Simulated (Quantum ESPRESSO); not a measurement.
# Carriers in ScHO2, part 4 of 6

Aim: where do the bands of ScHO2 have their extrema, how heavy are electrons and holes, and what Seebeck coefficient follows?

Quantum ESPRESSO 7.5; DFT PBEsol, scalar-relativistic, plane waves, PseudoDojo norm-conserving pseudopotentials.

So far, gap on the ground-state mesh (eV): step 2 (a first look on a coarse mesh) 4.01; step 3 (relaxing the structure) 4.10. The relaxed cell has a = 3.194, c = 13.425 Å (conventional setting).

**5. Band mesh and path**

A mesh of 12×12×12 points at fixed density shows where the extrema lie and feeds the interpolation.

nscf.in

```
 &control
  verbosity = 'high'
    calculation='nscf',
    prefix='x',
    outdir='./tmp',
    pseudo_dir='./pseudo',
 /
 &system
  nbnd = 22
    ibrav=0,
    nat=4,
    ntyp=3,
    ecutwfc=84.0,
    occupations='fixed',
 /
 &electrons
  diago_full_acc = .true.
  diago_thr_init = 1.0d-9
    conv_thr=1.0d-12,
    mixing_beta=0.7,
    electron_maxstep=100,
 /
ATOMIC_SPECIES
 Sc     44.9559  Sc.upf
 H       1.0080  H.upf
 O      15.9990  O.upf
CELL_PARAMETERS angstrom
     1.596890184    0.921964978    4.475086184
    -1.596890184    0.921964978    4.475086184
     0.000000000   -1.843929955    4.475086184
ATOMIC_POSITIONS crystal
 Sc     0.000000000   0.000000000   0.000000000
 H      0.500000000   0.500000000   0.500000000
 O      0.590020012   0.590020012   0.590020012
 O      0.409979988   0.409979988   0.409979988
K_POINTS automatic
 12 12 12 0 0 0
```

Command:

```sh
> OMP_NUM_THREADS=1 mpirun -n 4 pw.x -nk 4 -in nscf.in > nscf.out
```

Log:

```text
[banner, memory and clock lines left out]
Program PWSCF v.7.5

     Atomic positions and unit cell read from directory:
     ./tmp/x.save/

     Message from routine setup:
     using ibrav=0 with symmetry is DISCOURAGED, use correct ibrav instead

     G-vector sticks info

     bravais-lattice index     =            0
     lattice parameter (alat)  =       9.1464  a.u.
     unit-cell volume          =     266.7711 (a.u.)^3
     number of atoms/cell      =            4
     number of atomic types    =            3
     number of electrons       =        24.00
     number of Kohn-Sham states=           22
     kinetic-energy cutoff     =      84.0000  Ry
     charge density cutoff     =     336.0000  Ry
     Exchange-correlation= PBESOL
                           (   1   4  10   8   0   0   0)

     celldm(1)=   9.146445  celldm(2)=   0.000000  celldm(3)=   0.000000
     celldm(4)=   0.000000  celldm(5)=   0.000000  celldm(6)=   0.000000

     crystal axes: (cart. coord. in units of alat)
               a(1) = (   0.329930   0.190485   0.924587 )
               a(2) = (  -0.329930   0.190485   0.924587 )
               a(3) = (   0.000000  -0.380970   0.924587 )

     reciprocal axes: (cart. coord. in units 2 pi/alat)
               b(1) = (  1.515474  0.874959  0.360521 )
               b(2) = ( -1.515474  0.874959  0.360521 )
               b(3) = (  0.000000 -1.749918  0.360521 )

     PseudoPot. # 1 for Sc read from file:
     ./pseudo/Sc.upf
     Pseudo is Norm-conserving + core correction, Zval = 11.0
     Using radial grid of 1642 points,  6 beta functions with:
                l(1) =   0
                l(2) =   0
                l(3) =   1
                l(4) =   1
                l(5) =   2
                l(6) =   2

     PseudoPot. # 2 for H  read from file:
     ./pseudo/H.upf
     Pseudo is Norm-conserving, Zval =  1.0
     Using radial grid of 1180 points,  3 beta functions with:
                l(1) =   0
                l(2) =   0
                l(3) =   1

     PseudoPot. # 3 for O  read from file:
     ./pseudo/O.upf
     Pseudo is Norm-conserving + core correction, Zval =  6.0
     Using radial grid of  936 points,  5 beta functions with:
                l(1) =   0
                l(2) =   0
                l(3) =   1
                l(4) =   1
                l(5) =   2

     atomic species   valence    mass     pseudopotential
     Sc               11.00    44.95590     Sc( 1.00)
     H                 1.00     1.00800     H ( 1.00)
     O                 6.00    15.99900     O ( 1.00)

     12 Sym. Ops., with inversion, found

   Cartesian axes

     site n.     atom                  positions (alat units)
         1        Sc     tau(   1) = (   0.0000000   0.0000000   0.0000000  )
         2        H      tau(   2) = (   0.0000000   0.0000000   1.3868810  )
         3        O      tau(   3) = (  -0.0000000   0.0000000   1.6365751  )
         4        O      tau(   4) = (   0.0000000   0.0000000   1.1371869  )

   Crystallographic axes

     site n.     atom                  positions (cryst. coord.)
         1        Sc     tau(   1) = (  0.0000000  0.0000000  0.0000000  )
         2        H      tau(   2) = (  0.5000000  0.5000000  0.5000000  )
         3        O      tau(   3) = (  0.5900200  0.5900200  0.5900200  )
         4        O      tau(   4) = (  0.4099800  0.4099800  0.4099800  )

     number of k points=   189
                       cart. coord. in units 2pi/alat
        k(    1) = (   0.0000000   0.0000000   0.0000000), wk =   0.0011574
        k(    2) = (   0.0000000  -0.1458265   0.0300434), wk =   0.0069444
        k(    3) = (   0.0000000  -0.2916531   0.0600869), wk =   0.0069444
        k(    4) = (   0.0000000  -0.4374796   0.0901303), wk =   0.0069444
        k(    5) = (   0.0000000  -0.5833061   0.1201737), wk =   0.0069444
        k(    6) = (   0.0000000  -0.7291326   0.1502172), wk =   0.0069444
        [...]

                       cryst. coord.
        k(    1) = (   0.0000000   0.0000000   0.0000000), wk =   0.0011574
        k(    2) = (   0.0000000   0.0000000   0.0833333), wk =   0.0069444
        k(    3) = (   0.0000000   0.0000000   0.1666667), wk =   0.0069444
        k(    4) = (  -0.0000000  -0.0000000   0.2500000), wk =   0.0069444
        k(    5) = (   0.0000000   0.0000000   0.3333333), wk =   0.0069444
        k(    6) = (   0.0000000   0.0000000   0.4166667), wk =   0.0069444
        [...]

     Dense  grid:    27781 G-vectors     FFT dimensions: (  54,  54,  54)

     Dynamical RAM for                 wfc:       1.16 MB

     Dynamical RAM for     wfc (w. buffer):       1.16 MB

     Dynamical RAM for           str. fact:       1.27 MB

     Dynamical RAM for           local pot:       0.00 MB

     Dynamical RAM for          nlocal pot:       2.59 MB

     Dynamical RAM for                qrad:       4.41 MB

     Dynamical RAM for          rho,v,vnew:       4.88 MB

     Dynamical RAM for           G-vectors:       1.80 MB

     Dynamical RAM for          h,s,v(r/c):       0.09 MB

     Dynamical RAM for          <psi|beta>:       0.02 MB

     Dynamical RAM for                 psi:       2.33 MB

     Dynamical RAM for                hpsi:       2.33 MB

     Dynamical RAM for      wfcinit/wfcrot:       2.34 MB

     The potential is recalculated from file :
     ./tmp/x.save/charge-density

     Starting wfcs are   19 randomized atomic wfcs +    3 random wfcs

     Band Structure Calculation
     Davidson diagonalization with overlap

     Computing kpt #:     1  of    48 on this pool

     Computing kpt #:     2  of    48 on this pool

     Computing kpt #:     3  of    48 on this pool

     Computing kpt #:     4  of    48 on this pool

     Computing kpt #:     5  of    48 on this pool

     Computing kpt #:     6  of    48 on this pool

     Computing kpt #:     7  of    48 on this pool

     Computing kpt #:     8  of    48 on this pool

     Computing kpt #:     9  of    48 on this pool

     Computing kpt #:    10  of    48 on this pool

     Computing kpt #:    11  of    48 on this pool

     Computing kpt #:    12  of    48 on this pool

     Computing kpt #:    13  of    48 on this pool

     Computing kpt #:    14  of    48 on this pool

     Computing kpt #:    15  of    48 on this pool

     Computing kpt #:    16  of    48 on this pool

[...]
Computing kpt #:    41  of    48 on this pool

     Computing kpt #:    42  of    48 on this pool

     Computing kpt #:    43  of    48 on this pool

     Computing kpt #:    44  of    48 on this pool

     Computing kpt #:    45  of    48 on this pool

     Computing kpt #:    46  of    48 on this pool

     Computing kpt #:    47  of    48 on this pool

     Computing kpt #:    48  of    48 on this pool

     ethr =  1.00E-09,  avg # of iterations = 28.8

     End of band structure calculation

          k = 0.0000 0.0000 0.0000 (  3475 PWs)   bands (ev):

   -40.7510 -19.6507 -19.2678 -19.2678 -11.4132  -9.0304  -0.3947   3.8306
     3.8306   5.6150   5.6150   6.0209  10.9587  11.1387  11.1387  12.4843
    14.3657  14.3657  17.1640  21.4297  23.1421  25.7977

          k = 0.0000-0.1458 0.0300 (  3461 PWs)   bands (ev):

   -40.7464 -19.6393 -19.3169 -19.2756 -11.3433  -9.0739  -0.3116   3.7969
     3.8725   5.3430   5.5521   6.0605  11.0041  11.1589  11.2453  12.7062
    14.2554  14.3457  17.5291  21.4308  22.9262  24.3746

          k = 0.0000-0.2917 0.0601 (  3460 PWs)   bands (ev):

   -40.7337 -19.6092 -19.4464 -19.2968 -11.1538  -9.1928  -0.0781   3.7272
     3.9743   4.7040   5.4097   6.1148  10.9314  11.3268  11.5174  13.3152
    14.0992  14.2974  18.3882  21.4154  22.2395  22.8853

          k = 0.0000-0.4375 0.0901 (  3479 PWs)   bands (ev):

   -40.7164 -19.6316 -19.5516 -19.3257 -10.8961  -9.3565   0.2597   3.5390
     4.0678   4.1518   5.2941   6.0438  10.8208  11.5225  11.8471  13.8138
    14.2501  14.3662  19.2709  20.6175  21.8169  22.3928

     [... levels at further points cut ...]
          k = 0.0000 0.0000-0.5408 (  3498 PWs)   bands (ev):

   -40.7507 -19.6745 -19.2678 -19.2678 -10.4958 -10.2305   1.5149   3.4860
     3.5514   3.5514   6.0784   6.0784  11.1711  11.1711  12.0422  13.4233
    14.1094  14.1094  15.9684  18.7601  24.0498  24.0498

     highest occupied, lowest unoccupied level (ev):     6.1840   10.2679

     XML data file, pseudopotentials, collected wavefunctions
```

Run time: 69 s. Hardware: 4 MPI ranks of Arm Neoverse V1, shared host; peak memory 0.08 GiB; 4.6 min of CPU time.

Numbers from this step:

```yaml
gap_on_the_band_mesh: 4.084 eV
```

**6. Bands along a path**

Eigenvalues along a path through the zone show the dispersion between the points of the mesh.

A path through the symmetry points, for the eye.

bands.in, as its differences from nscf.in of step 5:

```diff
@@ -2,3 +2,3 @@
   verbosity = 'high'
-    calculation='nscf',
+    calculation='bands',
     prefix='x',
@@ -35,3 +35,12 @@
  O      0.409979988   0.409979988   0.409979988
-K_POINTS automatic
- 12 12 12 0 0 0
+K_POINTS crystal
+ 59
+   0.000000000  0.000000000  0.000000000 1
+   0.062500000  0.062500000  0.062500000 1
+   0.125000000  0.125000000  0.125000000 1
+   0.187500000  0.187500000  0.187500000 1
+   0.250000000  0.250000000  0.250000000 1
+   0.312500000  0.312500000  0.312500000 1
+   0.375000000  0.375000000  0.375000000 1
+   0.437500000  0.437500000  0.437500000 1
+      [... 51 more points cut here ...]
```

Command:

```sh
> OMP_NUM_THREADS=1 mpirun -n 4 pw.x -nk 4 -in bands.in > bands.out
```

Log:

```text
[banner, memory and clock lines left out]
Program PWSCF v.7.5

     Atomic positions and unit cell read from directory:
     ./tmp/x.save/

     Message from routine setup:
     using ibrav=0 with symmetry is DISCOURAGED, use correct ibrav instead

     G-vector sticks info

     bravais-lattice index     =            0
     lattice parameter (alat)  =       9.1464  a.u.
     unit-cell volume          =     266.7711 (a.u.)^3
     number of atoms/cell      =            4
     number of atomic types    =            3
     number of electrons       =        24.00
     number of Kohn-Sham states=           22
     kinetic-energy cutoff     =      84.0000  Ry
     charge density cutoff     =     336.0000  Ry
     Exchange-correlation= PBESOL
                           (   1   4  10   8   0   0   0)

     celldm(1)=   9.146445  celldm(2)=   0.000000  celldm(3)=   0.000000
     celldm(4)=   0.000000  celldm(5)=   0.000000  celldm(6)=   0.000000

     crystal axes: (cart. coord. in units of alat)
               a(1) = (   0.329930   0.190485   0.924587 )
               a(2) = (  -0.329930   0.190485   0.924587 )
               a(3) = (   0.000000  -0.380970   0.924587 )

     reciprocal axes: (cart. coord. in units 2 pi/alat)
               b(1) = (  1.515474  0.874959  0.360521 )
               b(2) = ( -1.515474  0.874959  0.360521 )
               b(3) = (  0.000000 -1.749918  0.360521 )

     PseudoPot. # 1 for Sc read from file:
     ./pseudo/Sc.upf
     Pseudo is Norm-conserving + core correction, Zval = 11.0
     Using radial grid of 1642 points,  6 beta functions with:
                l(1) =   0
                l(2) =   0
                l(3) =   1
                l(4) =   1
                l(5) =   2
                l(6) =   2

     PseudoPot. # 2 for H  read from file:
     ./pseudo/H.upf
     Pseudo is Norm-conserving, Zval =  1.0
     Using radial grid of 1180 points,  3 beta functions with:
                l(1) =   0
                l(2) =   0
                l(3) =   1

     PseudoPot. # 3 for O  read from file:
     ./pseudo/O.upf
     Pseudo is Norm-conserving + core correction, Zval =  6.0
     Using radial grid of  936 points,  5 beta functions with:
                l(1) =   0
                l(2) =   0
                l(3) =   1
                l(4) =   1
                l(5) =   2

     atomic species   valence    mass     pseudopotential
     Sc               11.00    44.95590     Sc( 1.00)
     H                 1.00     1.00800     H ( 1.00)
     O                 6.00    15.99900     O ( 1.00)

     12 Sym. Ops., with inversion, found

   Cartesian axes

     site n.     atom                  positions (alat units)
         1        Sc     tau(   1) = (   0.0000000   0.0000000   0.0000000  )
         2        H      tau(   2) = (   0.0000000   0.0000000   1.3868810  )
         3        O      tau(   3) = (  -0.0000000   0.0000000   1.6365751  )
         4        O      tau(   4) = (   0.0000000   0.0000000   1.1371869  )

   Crystallographic axes

     site n.     atom                  positions (cryst. coord.)
         1        Sc     tau(   1) = (  0.0000000  0.0000000  0.0000000  )
         2        H      tau(   2) = (  0.5000000  0.5000000  0.5000000  )
         3        O      tau(   3) = (  0.5900200  0.5900200  0.5900200  )
         4        O      tau(   4) = (  0.4099800  0.4099800  0.4099800  )

     number of k points=    59
                       cart. coord. in units 2pi/alat
        k(    1) = (   0.0000000   0.0000000   0.0000000), wk =   0.0338983
        k(    2) = (   0.0000000   0.0000000   0.0675977), wk =   0.0338983
        k(    3) = (   0.0000000   0.0000000   0.1351954), wk =   0.0338983
        k(    4) = (   0.0000000  -0.0000000   0.2027932), wk =   0.0338983
        k(    5) = (   0.0000000   0.0000000   0.2703909), wk =   0.0338983
        k(    6) = (  -0.0000000   0.0000000   0.3379886), wk =   0.0338983
        [...]

                       cryst. coord.
        k(    1) = (   0.0000000   0.0000000   0.0000000), wk =   0.0338983
        k(    2) = (   0.0625000   0.0625000   0.0625000), wk =   0.0338983
        k(    3) = (   0.1250000   0.1250000   0.1250000), wk =   0.0338983
        k(    4) = (   0.1875000   0.1875000   0.1875000), wk =   0.0338983
        k(    5) = (   0.2500000   0.2500000   0.2500000), wk =   0.0338983
        k(    6) = (   0.3125000   0.3125000   0.3125000), wk =   0.0338983
        [...]

     Dense  grid:    27781 G-vectors     FFT dimensions: (  54,  54,  54)

     Dynamical RAM for                 wfc:       1.16 MB

     Dynamical RAM for     wfc (w. buffer):       1.16 MB

     Dynamical RAM for           str. fact:       1.27 MB

     Dynamical RAM for           local pot:       0.00 MB

     Dynamical RAM for          nlocal pot:       2.59 MB

     Dynamical RAM for                qrad:       4.41 MB

     Dynamical RAM for          rho,v,vnew:       4.88 MB

     Dynamical RAM for           G-vectors:       1.80 MB

     Dynamical RAM for          h,s,v(r/c):       0.09 MB

     Dynamical RAM for          <psi|beta>:       0.02 MB

     Dynamical RAM for                 psi:       2.33 MB

     Dynamical RAM for                hpsi:       2.33 MB

     Dynamical RAM for      wfcinit/wfcrot:       2.34 MB

     The potential is recalculated from file :
     ./tmp/x.save/charge-density

     Starting wfcs are   19 randomized atomic wfcs +    3 random wfcs

     Band Structure Calculation
     Davidson diagonalization with overlap

     Computing kpt #:     1  of    15 on this pool

     Computing kpt #:     2  of    15 on this pool

     Computing kpt #:     3  of    15 on this pool

     Computing kpt #:     4  of    15 on this pool

     Computing kpt #:     5  of    15 on this pool

     Computing kpt #:     6  of    15 on this pool

     Computing kpt #:     7  of    15 on this pool

     Computing kpt #:     8  of    15 on this pool

     Computing kpt #:     9  of    15 on this pool

     Computing kpt #:    10  of    15 on this pool

     Computing kpt #:    11  of    15 on this pool

     Computing kpt #:    12  of    15 on this pool

     Computing kpt #:    13  of    15 on this pool

     Computing kpt #:    14  of    15 on this pool

     Computing kpt #:    15  of    15 on this pool

     ethr =  1.00E-09,  avg # of iterations = 27.6

     End of band structure calculation

          k = 0.0000 0.0000 0.0000 (  3475 PWs)   bands (ev):

   -40.7510 -19.6507 -19.2678 -19.2678 -11.4132  -9.0304  -0.3947   3.8306
     3.8306   5.6150   5.6150   6.0209  10.9587  11.1387  11.1387  12.4843
    14.3657  14.3657  17.1640  21.4297  23.1421  25.7977

          k = 0.0000 0.0000 0.0676 (  3478 PWs)   bands (ev):

   -40.7510 -19.6516 -19.2678 -19.2678 -11.3948  -9.0605  -0.3445   3.8177
     3.8177   5.6346   5.6346   5.9387  10.9864  11.1401  11.1401  12.5500
    14.3560  14.3560  17.0726  21.3303  23.2629  25.8952

          k = 0.0000 0.0000 0.1352 (  3463 PWs)   bands (ev):

   -40.7510 -19.6542 -19.2678 -19.2678 -11.3401  -9.1482  -0.1972   3.7822
     3.7822   5.6894   5.6894   5.7055  11.0677  11.1440  11.1440  12.7313
    14.3283  14.3283  16.8287  21.0530  23.6005  25.6115

          k = 0.0000-0.0000 0.2028 (  3469 PWs)   bands (ev):

   -40.7509 -19.6581 -19.2678 -19.2678 -11.2506  -9.2858   0.0372   3.7324
     3.7324   5.3544   5.7684   5.7684  11.1497  11.1497  11.1985  12.9857
    14.2868  14.2868  16.5039  20.6479  24.0959  25.1554

     [... levels at further points cut ...]
          k = 0.0000 0.0000 0.0000 (  3475 PWs)   bands (ev):

   -40.7510 -19.6507 -19.2678 -19.2678 -11.4132  -9.0304  -0.3947   3.8306
     3.8306   5.6150   5.6150   6.0209  10.9587  11.1387  11.1387  12.4843
    14.3657  14.3657  17.1640  21.4297  23.1421  25.7977

     XML data file, pseudopotentials, collected wavefunctions
```

The job ended after 23 s (4 MPI ranks; peak memory 0.08 GiB).

Electronic bands along the path, in eV, zero at the Fermi or highest occupied level of the dense run; v1 is the highest filled band, c1 the lowest empty one:

```tsv
point	v4	v3	v2	v1	c1	c2	c3	c4
Γ	-2.35	-0.57	-0.57	-0.16	4.78	4.96	4.96	6.30
halfway	-2.51	-1.26	-0.33	-0.33	4.97	4.97	5.19	7.07
T	-2.63	-2.63	-0.11	-0.11	4.99	4.99	5.86	7.24
halfway	-2.31	-2.04	-1.09	-0.77	4.88	5.31	5.97	6.72
H2	-2.53	-2.29	-1.08	-0.99	5.03	5.32	5.91	7.76
jump to H0	-2.53	-2.29	-1.08	-0.99	5.03	5.32	5.91	7.76
halfway	-2.47	-1.51	-1.12	-0.99	4.81	5.68	5.79	7.67
L	-2.15	-1.31	-1.29	-0.81	4.46	5.74	6.17	7.98
halfway	-2.12	-2.03	-0.89	-0.14	4.64	5.34	5.66	7.63
Γ	-2.35	-0.57	-0.57	-0.16	4.78	4.96	4.96	6.30
halfway	-2.41	-1.74	-1.40	-0.05	4.76	5.16	5.94	7.40
S0	-2.64	-2.13	-1.10	-0.97	4.99	5.42	5.86	7.73
jump to S2	-2.64	-2.13	-1.10	-0.97	4.99	5.42	5.86	7.73
halfway	-2.51	-1.78	-1.45	-0.81	4.45	5.69	6.08	7.63
F	-2.53	-1.73	-1.30	-0.73	4.08	5.86	6.19	7.53
halfway	-2.01	-1.85	-1.01	-0.34	4.42	5.61	5.65	6.84
Γ	-2.35	-0.57	-0.57	-0.16	4.78	4.96	4.96	6.30
```

The path shows an indirect gap of 4.06 eV (valence top between Γ and S0, conduction bottom at F). The least direct gap is 4.76 eV.

(Part 4 of 6 ends here.)

[Launcher and loader lines and one remark on files are left out of these logs.]

[Logs are printed without paths, hosts, clocks, repeated set-up lines and the standing remarks that a program may print on its own settings, such as how far it seeks lower states.]

[Hosts, paths, dates, database ids (printed as entryN), source tags and the programs' standing remarks are cut or masked in the printed files.]
